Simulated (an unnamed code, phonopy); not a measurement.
Entries from a set of simulations; values are calculated unless marked as measured.

```xyz
1
Lattice="0.000 2.001 2.001 2.001 0.000 2.001 2.001 2.001 0.000" Properties=species:S:1:pos:R:3 pbc="T T T" subject="Ag (Silver, Fm-3m): thermal expansion from first principles" method="DFT LDA, scalar-relativistic, plane waves, PAW; PAW set soft_1" program="unnamed code and phonopy 4.10.0" settings_of_one_run="cutoff 487.2 eV, 20×20×20 k-mesh, Methfessel-Paxton occupations, smearing width 0.2 eV, search for lower states off, highest temperature 1200 K, 4×4×4 q-mesh, PAW set soft 1" cost="4 runs, 18 min in all on 8 threads of Arm Neoverse V1, shared host (the runs of this entry)" notes="The program’s warnings: thermal expansion settings. C_P at room temperature is 102 % of the classical 3R an atom; C_V is 98 %, and the rest is expansion work. In this metal the study includes the electrons’ free energy, which adds a term that grows with temperature, so the heat capacities need not level off at 3R." settings_of_these_figures="LDA, 487.2 eV, k 20×20×20, q 4×4×4" volume_expansion_coefficient_at_298_k="50.00 1e-6/K" c_p_at_298_k="25.34 J/mol-atom/K" entropy_at_298_k="41.32 J/mol-atom/K" isothermal_bulk_modulus_at_298_k="126.7 GPa" grueneisen_parameter_at_298_k="2.540" volume_at_298_k="16.27 Å³/atom" principal_linear_expansion_coefficients_at_298_k="16.67, 16.67, 16.67 1e-6/K"
Ag    0.000    0.000    0.000
```

[Logs are printed without paths, hosts, clocks, repeated set-up lines and the standing remarks that a program may print on its own settings, such as how far it seeks lower states.]

[Hosts, paths, dates, database ids (printed as entryN), source tags and the programs' standing remarks are cut or masked in the printed files.]

[A step with changed settings may run another functional than the one named; its input shows which.]
